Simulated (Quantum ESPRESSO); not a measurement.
## GaP under biaxial strain, [111] free

How do the gap, the valleys and the masses of GaP change in a film strained to its substrate, grown along [111]? The cell was relaxed beforehand at this level; its volume lies 3.2 % over that of the starting entry.

Calculated with Quantum ESPRESSO 7.5; DFT PBE, spin-orbit coupling, plane waves, PseudoDojo fully relativistic norm-conserving pseudopotentials, table fr-pbe-0.4-standard.

Most raw output is cut from this account.

**1. The starting structure**

It takes space group F-43m (No. 216, cubic). The conventional cell has a = 5.508 Å, b = 5.508 Å, c = 5.508 Å, α = 90.00°, β = 90.00°, γ = 90.00°. Nearest to Ga lie 4 P at 2.38 Å. Nearest to P lie 4 Ga at 2.38 Å. Farther neighbours are not listed.

Structure file:

```cif
data_structure
_symmetry_space_group_name_H-M 'P 1'
_symmetry_Int_Tables_number 1
_cell_length_a 3.8947
_cell_length_b 3.8947
_cell_length_c 3.8947
_cell_angle_alpha 60.000
_cell_angle_beta 60.000
_cell_angle_gamma 60.000
_cell_volume 41.77
loop_
_atom_site_label
_atom_site_type_symbol
_atom_site_fract_x
_atom_site_fract_y
_atom_site_fract_z
_atom_site_occupancy
Ga1 Ga 0.00000 0.00000 0.00000 1
P2 P 0.75000 0.75000 0.75000 1
```

**2. Ground state**

The ground state of the cell from which the strained cells are made.

File scf.in:

```
&control
   calculation = 'scf'
   prefix = 'x'
   outdir = './tmp'
   pseudo_dir = './pseudo'
   tprnfor = .true.
   tstress = .true.
/
&system
   ibrav = 0
   nat = 2
   ntyp = 2
   ecutwfc = 80.0
   occupations = 'fixed'
   nbnd = 22
   noncolin = .true.
   lspinorb = .true.
/
&electrons
   conv_thr = 1.0d-12
   mixing_beta = 0.7
   electron_maxstep = 100
/
ATOMIC_SPECIES
 Ga     69.7230  Ga.upf
 P      30.9738  P.upf
CELL_PARAMETERS angstrom
     0.000000000    2.753942360    2.753942360
     2.753942360    0.000000000    2.753942360
     2.753942360    2.753942360    0.000000000
ATOMIC_POSITIONS crystal
 Ga     0.000000000   0.000000000   0.000000000
 P      0.750000000   0.750000000   0.750000000
K_POINTS automatic
 6 6 6 0 0 0
```

Launch:

```sh
> OMP_NUM_THREADS=1 mpirun -n 4 pw.x -nk 4 -in scf.in > scf.out
```

Wall time 20 s (4 MPI ranks of Arm Neoverse V1, shared host); peak memory 0.14 GiB.

Numbers from this step:

* free energy: -2269.8770 eV
* energy per atom: -1134.9385 eV
* volume per atom: 20.89 Å³
* pressure: 0.04100 GPa
* gap on the ground-state mesh: 1.533 eV

At this level the gap is 1.53 eV on the k-mesh of the self-consistent run, which can miss the band edges.

**3. Cell, strain +0 %**

The unstrained member of the series.

File relax.in:

```
&control
   calculation = 'relax'
   prefix = 'x'
   outdir = './tmp'
   pseudo_dir = './pseudo'
   tprnfor = .true.
   tstress = .true.
   forc_conv_thr = 1.5d-04
   etot_conv_thr = 1.0d-06
   nstep = 40
/
&system
   ibrav = 0
   nat = 2
   ntyp = 2
   ecutwfc = 80.0
   occupations = 'smearing'
   smearing = 'gaussian'
   degauss = 0.001
   noncolin = .true.
   lspinorb = .true.
/
&electrons
   conv_thr = 1.0d-10
   mixing_beta = 0.7
   electron_maxstep = 100
/
&ions
/
ATOMIC_SPECIES
 Ga     69.7230  Ga.upf
 P      30.9738  P.upf
CELL_PARAMETERS angstrom
     0.000514069    2.754456429    2.754456429
     2.754456429    0.000514069    2.754456429
     2.754456429    2.754456429    0.000514069
ATOMIC_POSITIONS crystal
 Ga     0.000000000   0.000000000   0.000000000
 P      0.750000000   0.750000000   0.750000000
K_POINTS automatic
 6 6 6 0 0 0
```

Launch:

```sh
> OMP_NUM_THREADS=1 mpirun -n 4 pw.x -nk 4 -in relax.in > relax.out
```

Wall time 35 s (4 MPI ranks); peak memory 0.15 GiB; 2.3 min of CPU time.

Hardly anything moved in the relaxation; the energy changed by under 0.2 meV an atom.

The pressure is 0.02 GPa.

**4. Band edges, strain +0 %**

Central differences along 13 directions give the curvature at each extremum. Two step lengths are used, which the caption names.

File bands.in:

```
&control
  verbosity = 'high'
   calculation = 'bands'
   prefix = 'x'
   outdir = './tmp'
   pseudo_dir = './pseudo'
/
&system
  nbnd = 34
   ibrav = 0
   nat = 2
   ntyp = 2
   ecutwfc = 80.0
   occupations = 'smearing'
   smearing = 'gaussian'
   degauss = 0.001
   noncolin = .true.
   lspinorb = .true.
/
&electrons
  diago_full_acc = .true.
  diago_thr_init = 1.0d-9
   conv_thr = 1.0d-10
   mixing_beta = 0.7
   electron_maxstep = 100
/
ATOMIC_SPECIES
 Ga     69.7230  Ga.upf
 P      30.9738  P.upf
CELL_PARAMETERS angstrom
     0.000514069    2.754456429    2.754456429
     2.754456429    0.000514069    2.754456429
     2.754456429    2.754456429    0.000514069
ATOMIC_POSITIONS crystal
 Ga     0.000000000   0.000000000   0.000000000
 P      0.750000000   0.750000000   0.750000000
K_POINTS crystal
 212
   0.000000000  0.000000000  0.000000000 1
   0.000000655  0.003507083  0.003507083 1
   0.003507083  0.000000655  0.003507083 1
   0.003507083  0.003507083  0.000000655 1
   0.002480345  0.002480345  0.004959764 1
  -0.002479419  0.002479419  0.000000000 1
   0.002480345  0.004959764  0.002480345 1
  -0.002479419  0.000000000  0.002479419 1
      [... 204 more points cut here ...]
```

Launch:

```sh
> OMP_NUM_THREADS=1 mpirun -n 4 pw.x -nk 4 -in bands.in > bands.out
```

The job ended after 3.3 min (4 MPI ranks; peak memory 0.09 GiB).

Principal masses from central differences at 0.008 and 0.03 1/Å; none where several bands meet, where no mass tensor could be fitted or where the gap at the point is too small for a parabola; 0.04 and 0.08 1/Å away from Γ, extrapolated to zero step, since the plane-wave count jumps with k. Band extrema:

| band | point | k1 | k2 | k3 | valleys in the zone | degeneracy | E - E_VBM (eV) | direct gap there (eV) | m1 (m_e) | m2 (m_e) | m3 (m_e) | DOS mass of one valley (m_e) | conductivity mass (m_e) | non-parabolicity (1/eV) |
| --- | --- | --- | --- | --- | --- | --- | --- | --- | --- | --- | --- | --- | --- | --- |
| conduction | Γ | 0 | 0 | 0 | 1 | 2 | 1.531 | 1.531 | 0.099 | 0.0993 | 0.0993 | 0.0992 | 0.0992 | 0.85 |
| conduction | (0,0,0.5) | 0 | 0 | 0.5 | 3 | 2 | 1.544 | 2.611 | 0.133 | 0.134 | 1.79 | 0.317 | 0.193 | - |
| conduction | (0.5,0.5,0.5) | 0.5 | 0.5 | 0.5 | 1 | 2 | 1.547 | 2.613 | 0.134 | 0.134 | 1.79 | 0.317 | 0.193 | - |
| valence | Γ | 0 | 0 | 0 | 1 | 4 | 0 | 1.531 | - | - | - | - | - | - |

The gap is 1.531 eV.

**5. Cell, strain -0.5 %**

The strain in the plane is imposed. The free axis is adjusted in a few runs until its stress vanishes, with the ions relaxed where symmetry leaves them free; the last run is shown.

The cell differs from the one that the last finished run ended in (α 60.0 → 59.7°, β 60.0 → 59.7°, γ 60.0 → 59.7°; other edges change by under 0.2 %).

relax.in: that of step 3 with these lines changed.

```diff
@@ -33,5 +33,5 @@
 CELL_PARAMETERS angstrom
-     0.000514069    2.754456429    2.754456429
-     2.754456429    0.000514069    2.754456429
-     2.754456429    2.754456429    0.000514069
+     0.013463718    2.753636366    2.753636366
+     2.753636366    0.013463718    2.753636366
+     2.753636366    2.753636366    0.013463718
 ATOMIC_POSITIONS crystal
```

Launch:

```sh
> OMP_NUM_THREADS=1 mpirun -n 4 pw.x -nk 4 -in relax.in > relax.out
```

Wall time 94 s (4 MPI ranks); peak memory 0.15 GiB; 6.3 min of CPU time.

No atom moved by 0.005 Å in the relaxation.

With a free strain of +0.23 %, built into this cell, the stress on the free axis is gone.

**6. Band edges, strain -0.5 %**

File bands.in:

```
&control
  verbosity = 'high'
   calculation = 'bands'
   prefix = 'x'
   outdir = './tmp'
   pseudo_dir = './pseudo'
/
&system
  nbnd = 34
   ibrav = 0
   nat = 2
   ntyp = 2
   ecutwfc = 80.0
   occupations = 'smearing'
   smearing = 'gaussian'
   degauss = 0.001
   noncolin = .true.
   lspinorb = .true.
/
&electrons
  diago_full_acc = .true.
  diago_thr_init = 1.0d-9
   conv_thr = 1.0d-10
   mixing_beta = 0.7
   electron_maxstep = 100
/
ATOMIC_SPECIES
 Ga     69.7230  Ga.upf
 P      30.9738  P.upf
CELL_PARAMETERS angstrom
     0.013463718    2.753636366    2.753636366
     2.753636366    0.013463718    2.753636366
     2.753636366    2.753636366    0.013463718
ATOMIC_POSITIONS crystal
 Ga    -0.000319642  -0.000319642  -0.000319642
 P      0.750319642   0.750319642   0.750319642
K_POINTS crystal
 265
   0.000000000  0.000000000  0.000000000 1
   0.000017143  0.003506039  0.003506039 1
   0.003506039  0.000017143  0.003506039 1
   0.003506039  0.003506039  0.000017143 1
   0.002491265  0.002491265  0.004958287 1
  -0.002467022  0.002467022  0.000000000 1
   0.002491265  0.004958287  0.002491265 1
  -0.002467022  0.000000000  0.002467022 1
      [... 257 more points cut here ...]
```

Launch:

```sh
> OMP_NUM_THREADS=1 mpirun -n 4 pw.x -nk 4 -in bands.in > bands.out
```

The job ended after 4.3 min (4 MPI ranks; peak memory 0.14 GiB).

Principal masses from central differences at 0.008 and 0.03 1/Å; none where several bands meet, where no mass tensor could be fitted or where the gap at the point is too small for a parabola; 0.04 and 0.08 1/Å away from Γ, extrapolated to zero step, since the plane-wave count jumps with k; none for the valence maximum, since another band lies close below it and the curvature changes within a few kT or between the two step lengths. Band extrema:

| band | point | k1 | k2 | k3 | valleys in the zone | degeneracy | E - E_VBM (eV) | direct gap there (eV) | m1 (m_e) | m2 (m_e) | m3 (m_e) | DOS mass of one valley (m_e) | conductivity mass (m_e) | non-parabolicity (1/eV) |
| --- | --- | --- | --- | --- | --- | --- | --- | --- | --- | --- | --- | --- | --- | --- |
| conduction | Γ | 0 | 0 | 0 | 1 | 2 | 1.575 | 1.575 | 0.0978 | 0.105 | 0.105 | 0.103 | 0.103 | 0.84 |
| conduction | (0,0,0.5) | 0 | 0 | 0.5 | 3 | 2 | 1.527 | 2.631 | 0.133 | 0.135 | 1.79 | 0.317 | 0.193 | - |
| conduction | (0.5,0.5,0.5) | 0.5 | 0.5 | 0.5 | 1 | 2 | 1.623 | 2.683 | 0.135 | 0.135 | 1.82 | 0.321 | 0.195 | - |
| valence | Γ | 0 | 0 | 0 | 1 | 2 | 0 | 1.575 | - | - | - | - | - | - |
| conduction | (0,0.42,0.42) | -2.00e-4 | 0.4249 | 0.4249 | 6 | 2 | 1.581 | 4.106 | 0.21 | 0.258 | 1.04 | 0.384 | 0.313 | - |

The gap is 1.527 eV, -3 meV against the first member of the series.

**7. Cell, strain +0.5 %**

The cell differs from the one that the last finished run ended in (α 59.7 → 60.3°, β 59.7 → 60.3°, γ 59.7 → 60.3°; other edges change by under 0.2 %).

relax.in: that of step 5 with these lines changed.

```diff
@@ -33,5 +33,5 @@
 CELL_PARAMETERS angstrom
-     0.013463718    2.753636366    2.753636366
-     2.753636366    0.013463718    2.753636366
-     2.753636366    2.753636366    0.013463718
+    -0.012496778    2.755215293    2.755215293
+     2.755215293   -0.012496778    2.755215293
+     2.755215293    2.755215293   -0.012496778
 ATOMIC_POSITIONS crystal
```

Launch:

```sh
> OMP_NUM_THREADS=1 mpirun -n 4 pw.x -nk 4 -in relax.in > relax.out
```

Wall time 92 s (4 MPI ranks); peak memory 0.15 GiB.

Hardly anything moved in the relaxation; the energy changed by under 0.2 meV an atom.

With a free strain of -0.18 %, built into this cell, the stress on the free axis is gone.

**8. Band edges, strain +0.5 %**

File bands.in:

```
&control
  verbosity = 'high'
   calculation = 'bands'
   prefix = 'x'
   outdir = './tmp'
   pseudo_dir = './pseudo'
/
&system
  nbnd = 34
   ibrav = 0
   nat = 2
   ntyp = 2
   ecutwfc = 80.0
   occupations = 'smearing'
   smearing = 'gaussian'
   degauss = 0.001
   noncolin = .true.
   lspinorb = .true.
/
&electrons
  diago_full_acc = .true.
  diago_thr_init = 1.0d-9
   conv_thr = 1.0d-10
   mixing_beta = 0.7
   electron_maxstep = 100
/
ATOMIC_SPECIES
 Ga     69.7230  Ga.upf
 P      30.9738  P.upf
CELL_PARAMETERS angstrom
    -0.012496778    2.755215293    2.755215293
     2.755215293   -0.012496778    2.755215293
     2.755215293    2.755215293   -0.012496778
ATOMIC_POSITIONS crystal
 Ga     0.000287259   0.000287259   0.000287259
 P      0.749712741   0.749712741   0.749712741
K_POINTS crystal
 212
   0.000000000  0.000000000  0.000000000 1
  -0.000015911  0.003508049  0.003508049 1
   0.003508049 -0.000015911  0.003508049 1
   0.003508049  0.003508049 -0.000015911 1
   0.002469314  0.002469314  0.004961131 1
  -0.002491816  0.002491816  0.000000000 1
   0.002469314  0.004961131  0.002469314 1
  -0.002491816  0.000000000  0.002491816 1
      [... 204 more points cut here ...]
```

Launch:

```sh
> OMP_NUM_THREADS=1 mpirun -n 4 pw.x -nk 4 -in bands.in > bands.out
```

The job ended after 3.5 min (4 MPI ranks; peak memory 0.14 GiB).

Principal masses from central differences at 0.008 and 0.03 1/Å; none where several bands meet, where no mass tensor could be fitted or where the gap at the point is too small for a parabola; 0.04 and 0.08 1/Å away from Γ, extrapolated to zero step, since the plane-wave count jumps with k; none for the valence maximum, since another band lies close below it and the curvature changes within a few kT or between the two step lengths. Band extrema:

| band | point | k1 | k2 | k3 | valleys in the zone | degeneracy | E - E_VBM (eV) | direct gap there (eV) | m1 (m_e) | m2 (m_e) | m3 (m_e) | DOS mass of one valley (m_e) | conductivity mass (m_e) | non-parabolicity (1/eV) |
| --- | --- | --- | --- | --- | --- | --- | --- | --- | --- | --- | --- | --- | --- | --- |
| conduction | Γ | 0 | 0 | 0 | 1 | 2 | 1.445 | 1.445 | 0.094 | 0.094 | 0.0995 | 0.0958 | 0.0958 | 0.87 |
| conduction | (0,0,0.5) | 0 | 0 | 0.5 | 3 | 2 | 1.523 | 2.586 | 0.132 | 0.134 | 1.8 | 0.317 | 0.193 | - |
| conduction | (0.5,0.5,0.5) | 0.5 | 0.5 | 0.5 | 1 | 2 | 1.437 | 2.544 | 0.132 | 0.132 | 1.77 | 0.314 | 0.191 | - |
| valence | Γ | 0 | 0 | 0 | 1 | 2 | 0 | 1.445 | - | - | - | - | - | - |

The gap is 1.437 eV, -93 meV against the first member of the series.

**9. Cell, strain -1 %**

The cell differs from the one that the last finished run ended in (α 60.3 → 59.4°, β 60.3 → 59.4°, γ 60.3 → 59.4°; other edges change by under 0.2 %).

relax.in: that of step 7 with these lines changed.

```diff
@@ -33,5 +33,5 @@
 CELL_PARAMETERS angstrom
-    -0.012496778    2.755215293    2.755215293
-     2.755215293   -0.012496778    2.755215293
-     2.755215293    2.755215293   -0.012496778
+     0.026770594    2.753173530    2.753173530
+     2.753173530    0.026770594    2.753173530
+     2.753173530    2.753173530    0.026770594
 ATOMIC_POSITIONS crystal
```

Launch:

```sh
> OMP_NUM_THREADS=1 mpirun -n 4 pw.x -nk 4 -in relax.in > relax.out
```

The job ended after 1.7 min (4 MPI ranks; peak memory 0.14 GiB; 6.9 min of CPU time).

Step by step:

| step | energy less that of the first step (eV) | largest force (eV/Å) |
| --- | --- | --- |
| 1 | 0.0000 | 0.1155 |
| 2 | -0.0004 | 0.0714 |
| 3 | -0.0007 | 0.0224 |
| 4 | -0.0007 | 0.0004 |
| 5 | -0.0007 | 0.0002 |

The relaxed structure:

```
Ga P
1.0
     0.02677    2.75317    2.75317
     2.75317    0.02677    2.75317
     2.75317    2.75317    0.02677
Ga P
1 1
Direct
  0.99936 0.99936 0.99936
  0.75064 0.75064 0.75064
```

With a free strain of +0.46 %, built into this cell, the stress on the free axis is gone.

**10. Band edges, strain -1 %**

File bands.in:

```
&control
  verbosity = 'high'
   calculation = 'bands'
   prefix = 'x'
   outdir = './tmp'
   pseudo_dir = './pseudo'
/
&system
  nbnd = 34
   ibrav = 0
   nat = 2
   ntyp = 2
   ecutwfc = 80.0
   occupations = 'smearing'
   smearing = 'gaussian'
   degauss = 0.001
   noncolin = .true.
   lspinorb = .true.
/
&electrons
  diago_full_acc = .true.
  diago_thr_init = 1.0d-9
   conv_thr = 1.0d-10
   mixing_beta = 0.7
   electron_maxstep = 100
/
ATOMIC_SPECIES
 Ga     69.7230  Ga.upf
 P      30.9738  P.upf
CELL_PARAMETERS angstrom
     0.026770594    2.753173530    2.753173530
     2.753173530    0.026770594    2.753173530
     2.753173530    2.753173530    0.026770594
ATOMIC_POSITIONS crystal
 Ga    -0.000644610  -0.000644610  -0.000644610
 P      0.750644610   0.750644610   0.750644610
K_POINTS crystal
 265
   0.000000000  0.000000000  0.000000000 1
   0.000034085  0.003505449  0.003505449 1
   0.003505449  0.000034085  0.003505449 1
   0.003505449  0.003505449  0.000034085 1
   0.002502829  0.002502829  0.004957454 1
  -0.002454625  0.002454625  0.000000000 1
   0.002502829  0.004957454  0.002502829 1
  -0.002454625  0.000000000  0.002454625 1
      [... 257 more points cut here ...]
```

Launch:

```sh
> OMP_NUM_THREADS=1 mpirun -n 4 pw.x -nk 4 -in bands.in > bands.out
```

The job ended after 4.2 min (4 MPI ranks; peak memory 0.14 GiB).

Principal masses from central differences at 0.008 and 0.03 1/Å; none where several bands meet, where no mass tensor could be fitted or where the gap at the point is too small for a parabola; 0.04 and 0.08 1/Å away from Γ, extrapolated to zero step, since the plane-wave count jumps with k; none for the valence maximum, since another band lies close below it and the curvature changes within a few kT or between the two step lengths. Band extrema:

| band | point | k1 | k2 | k3 | valleys in the zone | degeneracy | E - E_VBM (eV) | direct gap there (eV) | m1 (m_e) | m2 (m_e) | m3 (m_e) | DOS mass of one valley (m_e) | conductivity mass (m_e) | non-parabolicity (1/eV) |
| --- | --- | --- | --- | --- | --- | --- | --- | --- | --- | --- | --- | --- | --- | --- |
| conduction | Γ | 0 | 0 | 0 | 1 | 2 | 1.612 | 1.612 | 0.0957 | 0.112 | 0.112 | 0.106 | 0.106 | 0.83 |
| conduction | (0,0,0.5) | 0 | 0 | 0.5 | 3 | 2 | 1.507 | 2.644 | 0.132 | 0.137 | 1.79 | 0.318 | 0.194 | - |
| conduction | (0.5,0.5,0.5) | 0.5 | 0.5 | 0.5 | 1 | 2 | 1.7 | 2.754 | 0.136 | 0.136 | 1.84 | 0.324 | 0.197 | - |
| valence | Γ | 0 | 0 | 0 | 1 | 2 | 0 | 1.612 | - | - | - | - | - | - |
| conduction | (0,0.43,0.43) | -4.00e-4 | 0.4284 | 0.4284 | 6 | 2 | 1.541 | 4.092 | 0.193 | 0.294 | 1.13 | 0.4 | 0.317 | - |

The gap is 1.507 eV, -24 meV against the first member of the series.

**11. Cell, strain +1 %**

The cell differs from the one that the last finished run ended in (α 59.4 → 60.6°, β 59.4 → 60.6°, γ 59.4 → 60.6°; other edges change by under 0.2 %).

relax.in: that of step 9 with these lines changed.

```diff
@@ -33,5 +33,5 @@
 CELL_PARAMETERS angstrom
-     0.026770594    2.753173530    2.753173530
-     2.753173530    0.026770594    2.753173530
-     2.753173530    2.753173530    0.026770594
+    -0.025604073    2.755877711    2.755877711
+     2.755877711   -0.025604073    2.755877711
+     2.755877711    2.755877711   -0.025604073
 ATOMIC_POSITIONS crystal
```

Launch:

```sh
> OMP_NUM_THREADS=1 mpirun -n 4 pw.x -nk 4 -in relax.in > relax.out
```

Wall time 1.7 min (4 MPI ranks); peak memory 0.15 GiB.

With a free strain of -0.40 %, built into this cell, the stress on the free axis is gone.

**12. Band edges, strain +1 %**

File bands.in:

```
&control
  verbosity = 'high'
   calculation = 'bands'
   prefix = 'x'
   outdir = './tmp'
   pseudo_dir = './pseudo'
/
&system
  nbnd = 34
   ibrav = 0
   nat = 2
   ntyp = 2
   ecutwfc = 80.0
   occupations = 'smearing'
   smearing = 'gaussian'
   degauss = 0.001
   noncolin = .true.
   lspinorb = .true.
/
&electrons
  diago_full_acc = .true.
  diago_thr_init = 1.0d-9
   conv_thr = 1.0d-10
   mixing_beta = 0.7
   electron_maxstep = 100
/
ATOMIC_SPECIES
 Ga     69.7230  Ga.upf
 P      30.9738  P.upf
CELL_PARAMETERS angstrom
    -0.025604073    2.755877711    2.755877711
     2.755877711   -0.025604073    2.755877711
     2.755877711    2.755877711   -0.025604073
ATOMIC_POSITIONS crystal
 Ga     0.000579864   0.000579864   0.000579864
 P      0.749420136   0.749420136   0.749420136
K_POINTS crystal
 212
   0.000000000  0.000000000  0.000000000 1
  -0.000032600  0.003508892  0.003508892 1
   0.003508892 -0.000032600  0.003508892 1
   0.003508892  0.003508892 -0.000032600 1
   0.002458110  0.002458110  0.004962323 1
  -0.002504213  0.002504213  0.000000000 1
   0.002458110  0.004962323  0.002458110 1
  -0.002504213  0.000000000  0.002504213 1
      [... 204 more points cut here ...]
```

Launch:

```sh
> OMP_NUM_THREADS=1 mpirun -n 4 pw.x -nk 4 -in bands.in > bands.out
```

Run time: 3.5 min. Hardware: 4 MPI ranks; peak memory 0.14 GiB; 14 min of CPU time.

Principal masses from central differences at 0.008 and 0.03 1/Å; none where several bands meet, where no mass tensor could be fitted or where the gap at the point is too small for a parabola; 0.04 and 0.08 1/Å away from Γ, extrapolated to zero step, since the plane-wave count jumps with k; none for the valence maximum, since another band lies close below it and the curvature changes within a few kT or between the two step lengths. Band extrema:

| band | point | k1 | k2 | k3 | valleys in the zone | degeneracy | E - E_VBM (eV) | direct gap there (eV) | m1 (m_e) | m2 (m_e) | m3 (m_e) | DOS mass of one valley (m_e) | conductivity mass (m_e) | non-parabolicity (1/eV) |
| --- | --- | --- | --- | --- | --- | --- | --- | --- | --- | --- | --- | --- | --- | --- |
| conduction | Γ | 0 | 0 | 0 | 1 | 2 | 1.353 | 1.353 | 0.0893 | 0.0893 | 0.0991 | 0.0924 | 0.0923 | 0.88 |
| conduction | (0,0,0.5) | 0 | 0 | 0.5 | 3 | 2 | 1.497 | 2.556 | 0.131 | 0.135 | 1.81 | 0.317 | 0.192 | - |
| conduction | (0.5,0.5,0.5) | 0.5 | 0.5 | 0.5 | 1 | 2 | 1.324 | 2.476 | 0.131 | 0.131 | 1.75 | 0.311 | 0.189 | - |
| valence | Γ | 0 | 0 | 0 | 1 | 2 | 0 | 1.353 | - | - | - | - | - | - |

The gap is 1.324 eV, -207 meV against the first member of the series.

[end of part 1 of 2]

[Launcher and loader lines and one remark on files are left out of these logs.]

[Logs are printed without paths, hosts, clocks, repeated set-up lines and the standing remarks that a program may print on its own settings, such as how far it seeks lower states.]

[Hosts, paths, dates, database ids (printed as entryN), source tags and the programs' standing remarks are cut or masked in the printed files.]
